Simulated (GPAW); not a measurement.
MoSe2 (P6_3/mmc), treated twice.

The database entry behind the starting cell has ideal inner coordinates that were not refined, so it need not match the best structure at ambient conditions.

It takes space group P6_3/mmc (No. 194, hexagonal). Conventional cell: a = 3.288 Å, b = 3.288 Å, c = 12.900 Å, α = 90.00°, β = 90.00°, γ = 120.00°. Nearest to Mo lie 6 Se at 2.49 Å. Se has 3 Mo at 2.49 Å nearest. Farther neighbours and most contacts between anions are not listed.

```
Mo Se
1.0
     3.28800    0.00000    0.00000
    -1.64400    2.84749    0.00000
     0.00000    0.00000   12.90000
Mo Se
2 4
Direct
  0.33333 0.66667 0.25000
  0.66667 0.33333 0.75000
  0.33333 0.66667 0.62500
  0.66667 0.33333 0.12500
  0.33333 0.66667 0.87500
  0.66667 0.33333 0.37500
```

The cell and positions come from the Crystallography Open Database and are kept as given unless a step says otherwise.

The first (GPAW, G0W0 on PBE, PAW, 6×6×1 mesh, 360 bands, screening to 120 eV, Godby-Needs plasmon pole) moved the gap on the mesh from 0.87 eV to 1.46 eV.

Q: What gap does the second give (GPAW, one-shot PBE0 on PBE, PAW, 6×6×1 mesh, static)?

2.02 eV, that is +0.56 eV from the first. A hybrid holds a fixed share of exchange, and no screening is computed.

The 6×6×1 mesh is coarse for this cell, which bears on the long-range parts of exchange and screening.

Wall times in the study that this comes from, which may hold more runs than are used here (GPAW, MoSe2, 6 atoms, cutoff 450 eV), all on 4 MPI ranks of Intel Xeon Platinum 8259CL at 2.50GHz (Skylake/Cascade Lake), shared host:

| run | level | k-mesh | bands | screening cutoff | frequencies | wall time |
| --- | --- | --- | --- | --- | --- | --- |
| SCF | PBE | 9×9×2 | – | – | – | 40 s |
| states at fixed density | PBE | 6×6×1 | 785 | – | – | 70 s |
| G0W0 | PBE | 6×6×1 | 360 | 120 eV | plasmon pole | 8.2 min |
| hybrid levels | PBE0 on PBE | 6×6×1 | – | – | – | 13 s |

Each time is that of one step. Some steps read the files of earlier runs, which need not all be listed here.

[Paths, hosts, dates, memory and timing lines, banners, echoed tables and standing remarks are left out of the program output.]

[Logs are printed without paths, hosts, clocks, repeated set-up lines and the standing remarks that a program may print on its own settings, such as how far it seeks lower states.]

[Runs of the session that timed out or met a known fault of the program may be left out.]

[Hosts, paths, dates, database ids (printed as entryN), source tags and the programs' standing remarks are cut or masked in the printed files.]
